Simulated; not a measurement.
## Pb (P6_3/mmc, 2 atoms in the cell): heat capacity C_V against temperature, fitted and tested on a withheld row

This is not the structure that Pb takes at ambient pressure and room temperature (fcc); it is a model or a phase of other conditions.

System: Pb (P6_3/mmc, 2 atoms in the cell), 2 Pb in the cell. Cell as run: a = 3.473, b = 3.473, c = 5.725 Å, angles 90.0, 90.0, 120.0°, 2 atoms. From the study “Pb (P6_3/mmc, 2 atoms in the cell): from the cell to its phonons”.

Method: DFT PBEsol, scalar-relativistic, plane waves, PAW; PAW set soft_1. Settings shared by all rows: cutoff 420 eV, 15×15×8 k-mesh, 3×3×2 q-mesh, Methfessel-Paxton occupations, smearing width 0.2 eV, PAW set soft 1. The program's warnings: eigensolver not converged. Spin-orbit coupling is left out, which can matter for the heavy elements here. A phonon run warned that its eigensolver left some bands unconverged in a pass. These are harmonic frequencies at zero temperature: anharmonic shifts, linewidths and thermal expansion are left out.

Harmonic thermodynamic functions per atom, from the density of states. Interpolated from a 3×3×2 q mesh.

Computed values, one withheld:

| temperature (K) | heat capacity C_V (J/mol-atom/K) |
| --- | --- |
| 0 | 0.00 |
| 50 | 20.54 |
| 100 | 23.70 |
| 200 | 24.62 |
| 300 | 24.80 |
| 400 | 24.86 |
| 500 | 24.89 |
| 600 | 24.90 |
| 700 | 24.92 |
| 800 | 24.92 |
| 900 | 24.92 |
| 1000 | ? |

Fit the rows given and predict the heat capacity C_V at temperature = 1000 K.

**Law.** At high temperature the harmonic heat capacity approaches 3R as C_V = 3R (1 − Θ²/20T² + b/T⁴), a parabola in 1/T², with Θ the second-moment Debye temperature. Only rows above 0.85 × 3R are used. In symbols, C_V = c0 + c1 w + c2 w², w = 10⁴/T², with heat capacity C_V in J/mol-atom/K.

**Fit.** Least squares on 9 rows gives c0 = 24.9401, c1 = -1.2871 and c2 = 0.046964.

| temperature (K) | w | computed | fit | computed − fit |
| --- | --- | --- | --- | --- |
| 100 | 1 | 23.70 | 23.700 | 0.000 |
| 200 | 0.25 | 24.62 | 24.621 | -0.001 |
| 300 | 0.11111 | 24.80 | 24.798 | 0.002 |
| 400 | 0.0625 | 24.86 | 24.860 | 0.000 |
| 500 | 0.04 | 24.89 | 24.889 | 0.001 |
| 600 | 0.027778 | 24.90 | 24.904 | -0.004 |
| 700 | 0.020408 | 24.92 | 24.914 | 0.006 |
| 800 | 0.015625 | 24.92 | 24.920 | 0.000 |
| 900 | 0.012346 | 24.92 | 24.924 | -0.004 |

The intercept, 24.94, stands against 3R = 24.94 J/(mol K). From the linear term, Θ = √(−20 × 10⁴ c1 / c0) = 102 K.

**Prediction.** At temperature = 1000 K, w = 0.01, so the law predicts 24.927 J/mol-atom/K. The computed value is 24.93 J/mol-atom/K, within one unit of its last digit of the prediction. The row lies beyond the fitted rows, so this is an extrapolation. The miss is of the size of the rounding of the printed values.

Measured cost: 2.7 min on 4 threads of Arm Neoverse V1, shared host (DFPT phonons, PBEsol, Pb, 2 atoms, k-mesh 15×15×8, cutoff 420 eV, q-mesh 3×3×2).

[Hosts, paths, dates, database ids (printed as entryN), source tags and the programs' standing remarks are cut or masked in the printed files.]
